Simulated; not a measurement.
# The gap of BiTeI (P3m1): a ladder of methods and an error budget, part 2 of 3

Aim: a best estimate of the quasiparticle gap of BiTeI (P3m1), with each correction and its cost laid out.

Density functionals, hybrids, G0W0, plane waves, PAW. Known limits of the many-body steps: not at the basis limit; no spin-orbit coupling; coarse k mesh.

So far. Step 4 (HSE06): The gap stands +0.58 eV against LDA. Step 5 (PBE0): The gap stands +1.13 eV against LDA.

In doubt: the program warns that the response may not be converged on this k-mesh (step 6), which bears on dielectric and field responses; masses and optical values from hybrid runs of this build are listed as unsure (step 10), which bears on the screening that GW takes from such a start.

**6. Dielectric tensor**

The response to a uniform field gives ε∞, a yardstick for the screening that GW builds on its mesh.

This step: dielectric response by perturbation theory, LDA, plane waves, PAW; PAW set soft_1.

File input.yaml:

```yaml
crystal:
  lattice:
    - [4.3391, 0.0, 0.0]
    - [-2.16955, 3.757771, 0.0]
    - [0.0, 0.0, 6.854]
  atoms:
    - { symbol: Bi, position: [0.0, 0.0, 0.921036962] }
    - { symbol: Te, position: [0.6666666667, 0.3333333333, 0.6749445751] }
    - { symbol: I, position: [0.3333333333, 0.6666666667, 0.2233184529] }
kpoints:
  mp_grid: { grid: [6, 6, 4] }
hamiltonian:
  xc: lda
  pseudopotentials: { kind: paw, paw: { folder: soft_1 }, xc_functional: pbe }
scf:
  occupations: { method: fixed }
dielectric: {}
```

Command:

```
> dft run input.yaml --threads 3 --pin off --max-ram 92160MiB --backend cuda --events-out ev --progress --plain --runs-dir out --devices 1 --max-vram 13GiB
```

Numbers of over 12 decimals in the logs are rounded to 6 here.

The log of the run:

```text
GPUs: using 1 of 1 available (devices: 1).
[...]
GPU FFT provider: cuFFT
GPU libraries: cuBLAS 13.8.2, cuFFT 12.4.0, cuSOLVER 12.3.4
Crystal: 3 atoms, lattice volume = 111.757 Å³
Basis set: ecut = 420 eV, 2213 PW (Γ), exchange–correlation on 60×60×96 points (8 copies of the dense FFT grid, shifted against one another)
Bands: 29, of which v1, the nominal top of the filled ones, is band 24 counted from 1 (23 counted from 0)
Symmetry: 6 space group operations
k-points: 47 of 144 (irreducible under 2 space group operations, time reversal used)
[...]
GPU buffer pool allocated for 43200 grid points (all kernels)
[...]
SCF iter   1: F=—  HF=-26274.074724 eV  |F-HF|=—  |Δ(HF+E_count)|=         —  Δρ=4.55e-2  dr2=1.19e1  ethr=3.10e-3  ⟨swp⟩=5.0  Hψ=5054  notcnv=0  defer=114
[...]
SCF iter  11: F=-26272.037098 eV  HF=-26272.037098 eV  |F-HF|=1.09e-11  |Δ(HF+E_count)|=  4.00e-11  Δρ=1.54e-7  dr2=4.27e-11  ethr=1.00e-12  ⟨swp⟩=14.1  Hψ=7694  notcnv=0
SCF 1 converged in 11 iterations: F = -26272.037098 eV  dr2 = 4.27e-11
[...]
the response reads at least the filled bands of the reference SCF and the lowest empty band at each k-point, and that SCF's band table does not vouch for those bands. The notice of the band table in this run's record says why
[...]
SCF converged after 11 iterations
Free energy (F): -26272.037098 eV
[...]
Internal energy: -26272.037098 eV  (E = F + TS)
E sigma→0 (E₀):  -26272.037098 eV
Fermi energy:    7.035829 eV
[...]
--- Band table (eV; the first three rows and the last of 47) ---
  k-point 0: bands = [... 20 lower, 5.7101, 6.1979, 6.1979, 6.2758, 8.6018, 9.1441, 9.1441, 12.9339, ... 1 higher]
  k-point 1: bands = [... 20 lower, 5.6506, 6.3144, 6.3144, 6.6821, 8.3961, 9.0008, 9.0008, 12.7511, ... 1 higher]
  k-point 2: bands = [... 20 lower, 5.6060, 6.4215, 6.4215, 7.0358, 8.1502, 8.8580, 8.8580, 12.4895, ... 1 higher]
  k-point 46: bands = [... 20 lower, 4.1591, 5.1812, 5.8741, 6.5396, 9.2339, 9.8340, 10.3825, 12.0001, ... 1 higher]
--- Dielectric response (ions clamped): 3 representative field directions + reference, inside a basis on a mesh of 144 k-points (Σ response iterations 18) ---
  ε∞ (high-frequency dielectric tensor):
       14.562698     0.000000     0.000000
       -0.000000    14.562698     0.000000
        0.000000     0.000000     9.264719
  Born effective charges Z* (e; rows j = field, columns β = displacement):
    site 0:
         5.49503   -0.00000    0.00000
         0.00000    5.49503   -0.00000
         0.00000   -0.00000    1.72139
    site 1:
        -2.73229   -0.00000   -0.00000
        -0.00000   -2.73229    0.00000
         0.00000    0.00000    0.03254
    site 2:
        -2.76274    0.00000    0.00000
        -0.00000   -2.76274   -0.00000
         0.00000   -0.00000   -1.75393
  Z* charge neutrality: 1.034e-2 e pre-enforcement
  solved inside a basis spanned on kpoints, on 6×6×4 k-points, which do not settle them: ε∞ is read to err by 4.9e0, Z* by 2.0e0 e (field_mesh: kpoints solves on kpoints); Z* is corrected for what the basis lacks
```

Elapsed: 44 s, on 1 × NVIDIA H100 80GB HBM3 (shared by 6 runs) with 3 threads of AMD EPYC 7R13 (Zen 3), shared host; peak memory 1.6 GiB; 62 s of CPU time.

Numbers from this step:

```yaml
stated_error_of_eps_infinity: 4.9
```

One over ε∞ averages 0.08, well under the quarter of exact exchange in PBE0, which by this rule of thumb may open the gap too far.

High-frequency dielectric tensor:

```
14.56  0.00  0.00
 0.00 14.56  0.00
 0.00  0.00  9.26
```

**7. G0W0, 6×6×2 mesh, 117 empty bands, screening to 60 eV, PAW set soft_1 files**

G0W0 replaces the xc potential by the self-energy, built once from these orbitals. Only a window of levels is corrected, while the sums run over the empty bands that the input names. This step takes PAW set soft_1 files.

This step: G0W0 on LDA, plane waves, PAW; PAW set soft_1.

input.yaml: that of step 6 with these lines changed.

```diff
@@ -10,3 +10,3 @@
 kpoints:
-  mp_grid: { grid: [6, 6, 4] }
+  mp_grid: { grid: [6, 6, 2] }
 hamiltonian:
@@ -16,2 +16,7 @@
   occupations: { method: fixed }
-dielectric: {}
+gw:
+  n_empty_bands: 117
+  ecut_chi: 60
+  qp_bands: [v2, c2]
+  qp_kpoints: band_edges
+  screening: { model: contour_deformation }
```

The log of the run:

```text
GPUs: using 1 of 1 available (devices: 1).
[...]
GPU FFT provider: cuFFT
GPU libraries: cuBLAS 13.8.2, cuFFT 12.4.0, cuSOLVER 12.3.4
Crystal: 3 atoms, lattice volume = 111.757 Å³
Basis set: ecut = 420 eV, 2213 PW (Γ)
Bands: 29, of which v1, the nominal top of the filled ones, is band 24 counted from 1 (23 counted from 0)
Symmetry: 6 space group operations
[...]
k-points: 14 of 72 (time reversal used)
[...]
1    26      8.8585   -10.0693    -2.9286   -13.6141  0.7627     9.4819     9.4746  root
[...]
13    23      6.2733   -16.3692     1.8513   -14.5103  0.7359     6.2656     6.2656  root
    13    24      6.6020   -16.3530     1.4828   -14.9575  0.7467     6.6891     6.6893  root
    13    25      8.9993    -8.9079    -3.1973   -12.6878  0.7660     9.5885     9.5818  root
    13    26      9.4981    -9.1231    -3.4282   -13.1968  0.7602    10.1537    10.1435  root
[key lines of the parts left out:]
SCF converged after 8 iterations
Free energy (F): -26272.032416 eV
Fermi energy:    7.036900 eV
```

Wall time 13 s (1 × NVIDIA H100 80GB HBM3 (shared by 6 runs) with 3 threads); peak memory 1.2 GiB.

This step gave:

```yaml
bands_summed: 141
rpa_eps_infinity_on_this_mesh_eigenvalues: 9.569, 13.99, 13.99
plane_waves_in_the_screening_matrix: 111
g0w0_gap_on_the_mesh: 1.526 eV
k_of_the_valence_top: 0, 0, -0.5
k_of_the_conduction_bottom: 0, 0, -0.5
starting_gap_on_the_mesh: 1.113 eV
least_direct_g0w0_gap_on_the_computed_points: 1.526 eV
```

The gap on the mesh goes from 1.11 eV to 1.53 eV, a correction of +0.41 eV. Between the two edge states, bare exchange in place of the xc potential would open the gap by 3.93 eV, and correlation takes back 3.51 eV. The start differs from the 1.07 eV found before because this mesh misses an edge.

**8. G0W0, 6×6×2 mesh, 333 empty bands, screening to 120 eV, PAW set soft_1 files**

Bands and screening cutoff are moved together, since each hides the error of the other.

input.yaml: that of step 7 with these lines changed.

```diff
@@ -17,4 +17,4 @@
 gw:
-  n_empty_bands: 117
-  ecut_chi: 60
+  n_empty_bands: 333
+  ecut_chi: 120
   qp_bands: [v2, c2]
```

The log of the run:

```text
GPUs: using 1 of 1 available (devices: 1).
[...]
GPU FFT provider: cuFFT
GPU libraries: cuBLAS 13.8.2, cuFFT 12.4.0, cuSOLVER 12.3.4
Crystal: 3 atoms, lattice volume = 111.757 Å³
Basis set: ecut = 420 eV, 2213 PW (Γ)
Bands: 29, of which v1, the nominal top of the filled ones, is band 24 counted from 1 (23 counted from 0)
Symmetry: 6 space group operations
[...]
k-points: 14 of 72 (time reversal used)
[...]
1    26      8.8585   -10.0693    -3.2400   -13.6141  0.7605     9.1648     9.1633  root
[...]
13    23      6.2733   -16.3692     1.5134   -14.5103  0.7329     5.9248     5.9278  root
    13    24      6.6020   -16.3530     1.1219   -14.9575  0.7436     6.3268     6.3283  root
    13    25      8.9993    -8.9079    -3.4777   -12.6878  0.7639     9.3031     9.3014  root
    13    26      9.4981    -9.1231    -3.7273   -13.1968  0.7581     9.8471     9.8444  root
[key lines of the parts left out:]
SCF converged after 8 iterations
Free energy (F): -26272.032416 eV
Fermi energy:    7.036900 eV
```

Elapsed: 30 s, on 1 × NVIDIA H100 80GB HBM3 (shared by 6 runs) with 3 threads; peak memory 1.5 GiB; 38 s of CPU time.

This step gave:

```
bands summed                                 : 357
RPA ε∞ on this mesh (eigenvalues)            : 9.559, 13.93, 13.93
plane waves in the screening matrix          : 313
G0W0 gap on the mesh                         : 1.568 eV
k of the valence top                         : 0, 0, -0.5
k of the conduction bottom                   : 0, 0, -0.5
starting gap on the mesh                     : 1.113 eV
least direct G0W0 gap on the computed points : 1.568 eV
```

Against the run with 6×6×2 mesh, 117 empty bands, screening to 60 eV, PAW set soft_1 files, the gap moves by +0.04 eV.

**9. G0W0, 6×6×2 mesh, 717 empty bands, screening to 200 eV, PAW set soft_1 files**

input.yaml: that of step 8 with these lines changed.

```diff
@@ -17,4 +17,4 @@
 gw:
-  n_empty_bands: 333
-  ecut_chi: 120
+  n_empty_bands: 717
+  ecut_chi: 200.0
   qp_bands: [v2, c2]
```

The log of the run:

```text
GPUs: using 1 of 1 available (devices: 1).
[...]
GPU FFT provider: cuFFT
GPU libraries: cuBLAS 13.8.2, cuFFT 12.4.0, cuSOLVER 12.3.4
Crystal: 3 atoms, lattice volume = 111.757 Å³
Basis set: ecut = 420 eV, 2213 PW (Γ)
Bands: 29, of which v1, the nominal top of the filled ones, is band 24 counted from 1 (23 counted from 0)
Symmetry: 6 space group operations
[...]
k-points: 14 of 72 (time reversal used)
[...]
GPU buffer pool allocated for 43200 grid points (all kernels)
[...]
SCF iter   1: F=—  HF=-26274.070321 eV  |F-HF|=—  |Δ(HF+E_count)|=         —  Δρ=4.55e-2  dr2=1.19e1  ethr=3.10e-3  ⟨swp⟩=5.0  Hψ=1507  notcnv=0  defer=33
[...]
SCF iter   8: F=-26272.032416 eV  HF=-26272.032416 eV  |F-HF|=1.61e-8  |Δ(HF+E_count)|=   4.22e-7  Δρ=6.87e-6  dr2=7.71e-8  ethr=2.08e-10  ⟨swp⟩=13.4  Hψ=2306  notcnv=0
SCF 1 converged in 8 iterations: F = -26272.032416 eV  dr2 = 7.71e-8
[...]
G₀W₀ screening: q 1/14
[... further progress lines ...]
SCF converged after 8 iterations
Free energy (F): -26272.032416 eV
[...]
Internal energy: -26272.032416 eV  (E = F + TS)
E sigma→0 (E₀):  -26272.032416 eV
Fermi energy:    7.036900 eV
[...]
--- Band table (eV; the first three rows and the last of 14) ---
  k-point 0: bands = [... 20 lower, 5.7107, 6.1986, 6.1986, 6.2768, 8.6019, 9.1446, 9.1446, 12.9342, ... 1 higher]
  k-point 1: bands = [... 20 lower, 5.6066, 6.4222, 6.4222, 7.0369, 8.1500, 8.8585, 8.8585, 12.4898, ... 1 higher]
  k-point 2: bands = [... 20 lower, 5.1611, 6.3202, 6.3578, 6.8144, 8.6730, 9.3528, 9.3669, 12.4868, ... 1 higher]
  k-point 13: bands = [... 20 lower, 3.3696, 6.0458, 6.2733, 6.6020, 8.9993, 9.4981, 9.9593, 13.6489, ... 1 higher]
[...]
0    23      6.1986   -15.9976     1.1263   -14.4373  0.7380     5.7600     5.7646  root
     0    24      6.2768   -15.4070     0.9427   -14.1244  0.7368     5.9338     5.9368  root
     0    25      8.6019    -9.8110    -3.4335   -13.4107  0.7641     8.7685     8.7680  root
     0    26      9.1446   -10.3296    -3.5244   -14.0489  0.7536     9.3402     9.3395  root
     1    23      6.4222   -16.2686     1.0726   -14.7430  0.7417     5.9646     5.9692  root
     1    24      7.0369   -15.1195     0.1599   -14.6499  0.7539     6.7258     6.7273  root
     1    25      8.1500   -10.0289    -3.2792   -13.4855  0.7732     8.3278     8.3274  root
     1    26      8.8585   -10.0693    -3.3513   -13.6141  0.7601     9.0526     9.0520  root
     2    23      6.3578   -16.5916     1.2545   -14.8637  0.7376     5.8790     5.8844  root
     2    24      6.8144   -16.0681     0.8000   -14.8692  0.7447     6.4123     6.4155  root
     2    25      8.6730    -9.6378    -3.4766   -13.3108  0.7661     8.8701     8.8695  root
     2    26      9.3528   -10.1500    -3.7283   -14.0948  0.7538     9.5703     9.5692  root
     3    23      6.1622   -16.2886     1.3191   -14.4971  0.7343     5.6840     5.6899  root
     3    24      6.6768   -15.2144     0.5505   -14.3159  0.7474     6.3264     6.3288  root
     3    25      8.9658   -10.4327    -3.4984   -14.1175  0.7615     9.1528     9.1522  root
     3    26      9.4016   -10.4636    -3.5818   -14.2494  0.7515     9.6065     9.6056  root
     4    23      6.2865   -16.6765     1.3498   -14.8324  0.7358     5.7861     5.7922  root
     4    24      6.6150   -15.9757     0.9031   -14.6601  0.7425     6.1989     6.2026  root
     4    25      8.7175    -9.4144    -3.5536   -13.1692  0.7665     8.9194     8.9187  root
     4    26      9.5865    -9.9469    -3.7025   -13.8663  0.7506     9.8044     9.8034  root
     6    23      6.2141   -16.6607     1.3955   -14.7643  0.7346     5.7066     5.7131  root
     6    24      6.5681   -15.9776     0.9464   -14.6080  0.7421     6.1409     6.1449  root
     6    25      8.6148    -9.1090    -3.5373   -12.8481  0.7691     8.8173     8.8166  root
     6    26      9.6078    -9.7537    -3.6921   -13.6599  0.7520     9.8229     9.8219  root
[...]
11    23      5.9488   -16.2050     1.4908   -14.2404  0.7278     5.4684     5.4751  root
    11    24      6.3970   -16.1294     1.0611   -14.6346  0.7394     5.9589     5.9634  root
    11    25      9.3055    -9.3265    -3.6626   -13.1841  0.7590     9.5012     9.5005  root
    11    26      9.7466    -9.3833    -3.8921   -13.4971  0.7512     9.9695     9.9684  root
    13    23      6.2733   -16.3692     1.3812   -14.5103  0.7325     5.7895     5.7956  root
    13    24      6.6020   -16.3530     0.9599   -14.9575  0.7431     6.1622     6.1664  root
    13    25      8.9993    -8.9079    -3.5866   -12.6878  0.7635     9.1931     9.1925  root
    13    26      9.4981    -9.1231    -3.8411   -13.1968  0.7577     9.7318     9.7306  root
```

Wall time 72 s (1 × NVIDIA H100 80GB HBM3 (shared by 6 runs) with 3 threads); peak memory 2.6 GiB; 2 min of CPU time.

This step gave:

```
bands summed                                 : 741
RPA ε∞ on this mesh (eigenvalues)            : 9.555, 13.93, 13.93
plane waves in the screening matrix          : 711
q-points in the mesh                         : 72
G0W0 gap on the mesh                         : 1.600 eV
k of the valence top                         : 0, 0, -0.5
k of the conduction bottom                   : 0, 0, -0.5
starting gap on the mesh                     : 1.113 eV
Z at the valence top                         : 0.7539
Z at the conduction bottom                   : 0.7732
least direct G0W0 gap on the computed points : 1.600 eV
```

Against the run with 6×6×2 mesh, 333 empty bands, screening to 120 eV, PAW set soft_1 files, the gap moves by +0.03 eV.

Limits: finite bands, cutoff and mesh; no spin-orbit coupling; coarse k mesh. v1 is the top filled band, c1 the lowest empty one. Levels before and after the correction, in eV, zero at the valence-band top of each column:

|  | conduction bottom | valence top |
| --- | --- | --- |
| Kohn-Sham | 1.11 | 0.00 |
| G0W0 | 1.60 | 0.00 |

|  | level | occupation | energy (eV) |
| --- | --- | --- | --- |
| Kohn-Sham | (0 0 -0.5) v2 | 2 | -0.615 |
| Kohn-Sham | (0 0 -0.5) v1 | 2 | 0.000 |
| Kohn-Sham | (0 0 -0.5) c1 | 0 | 1.113 |
| Kohn-Sham | (0 0 -0.5) c2 | 0 | 1.822 |
| G0W0 | (0 0 -0.5) v2 | 2 | -0.758 |
| G0W0 | (0 0 -0.5) v1 | 2 | 0.000 |
| G0W0 | (0 0 -0.5) c1 | 0 | 1.600 |
| G0W0 | (0 0 -0.5) c2 | 0 | 2.325 |

The parts of the quasiparticle energy at the two band edges (eV; QP = start + Σx + Σc − Vxc):

| run | edge | start | Σx | Σc | Vxc | Z | QP |
| --- | --- | --- | --- | --- | --- | --- | --- |
| 141 bands | valence top | 7.04 | -15.12 | 0.68 | -14.65 | 0.76 | 7.25 |
| 141 bands | conduction bottom | 8.15 | -10.03 | -2.83 | -13.49 | 0.78 | 8.77 |
| 357 bands | valence top | 7.04 | -15.12 | 0.32 | -14.65 | 0.75 | 6.89 |
| 357 bands | conduction bottom | 8.15 | -10.03 | -3.15 | -13.49 | 0.77 | 8.46 |
| 741 bands | valence top | 7.04 | -15.12 | 0.16 | -14.65 | 0.75 | 6.73 |
| 741 bands | conduction bottom | 8.15 | -10.03 | -3.28 | -13.49 | 0.77 | 8.33 |

**10. G0W0@HSE06, 6×6×2 mesh, 333 empty bands, screening to 120 eV, PAW set soft_1 files**

One-shot GW remembers its start. Another functional's orbitals and levels show by how much. Bands and cutoff differ from the step before, so it is read against an earlier run that matches them.

This step: G0W0 on HSE06, plane waves, PAW; PAW set soft_1.

input.yaml, the sections that differ from step 9:

```yaml
hamiltonian:
  xc: hse06
  pseudopotentials: { kind: paw, paw: { folder: soft_1 } }
gw:
  n_empty_bands: 333
  ecut_chi: 120
  qp_bands: [v2, c2]
  qp_kpoints: band_edges
  screening: { model: contour_deformation }
# crystal, kpoints, scf: as in step 9
```

The log of the run:

```text
GPUs: using 1 of 1 available (devices: 1).
[...]
GPU FFT provider: cuFFT
GPU libraries: cuBLAS 13.8.2, cuFFT 12.4.0, cuSOLVER 12.3.4
Crystal: 3 atoms, lattice volume = 111.757 Å³
Basis set: ecut = 420 eV, 2213 PW (Γ)
Bands: 29, of which v1, the nominal top of the filled ones, is band 24 counted from 1 (23 counted from 0)
Symmetry: 6 space group operations
[...]
k-points: 14 of 72 (time reversal used)
[...]
1    25      8.6931    -9.4757    -3.2028   -12.6455  0.7982     8.6600     8.6600  root
     1    26      9.3184    -9.7271    -3.1438   -12.8733  0.7874     9.3208     9.3208  root
[...]
13    23      6.0204   -16.3711     1.4795   -14.6797  0.7619     5.8077     5.8085  root
    13    24      6.4729   -16.3525     1.0819   -15.0507  0.7728     6.2523     6.2531  root
    13    25      9.5451    -8.6345    -3.3589   -11.9589  0.7893     9.5106     9.5106  root
    13    26     10.1204    -8.8483    -3.5774   -12.3903  0.7845    10.0850    10.0849  root
[key lines of the parts left out:]
Free energy (F): -26906.029754 eV
Fermi energy:    7.033236 eV
```

The job ended after 53 s (1 × NVIDIA H100 80GB HBM3 (shared by 6 runs) with 3 threads; peak memory 1.9 GiB; 58 s of CPU time).

Numbers from this step:

```yaml
bands_summed: 357
rpa_eps_infinity_on_this_mesh_eigenvalues: 6.920, 9.975, 9.975
plane_waves_in_the_screening_matrix: 313
g0w0_gap_on_the_mesh: 1.829 eV
k_of_the_valence_top: 0, 0, -0.5
k_of_the_conduction_bottom: 0, 0, -0.5
starting_gap_on_the_mesh: 1.660 eV
least_direct_g0w0_gap_on_the_computed_points: 1.829 eV
```

Against the run with 6×6×2 mesh, 333 empty bands, screening to 120 eV, PAW set soft_1 files on LDA, the gap moves by +0.26 eV, while the start moved by +0.55 eV.

(Part 2 of 3 ends here.)

[Paths, hosts, dates, memory and timing lines, banners, echoed tables and standing remarks are left out of the program output.]

[Logs are printed without paths, hosts, clocks, repeated set-up lines and the standing remarks that a program may print on its own settings, such as how far it seeks lower states.]

[Runs of the session that timed out or met a known fault of the program may be left out.]

[Cells called generated may have been cut or substituted from an entry of the Crystallography Open Database or the Materials Project.]

[Hosts, paths, dates, database ids (printed as entryN), source tags and the programs' standing remarks are cut or masked in the printed files.]
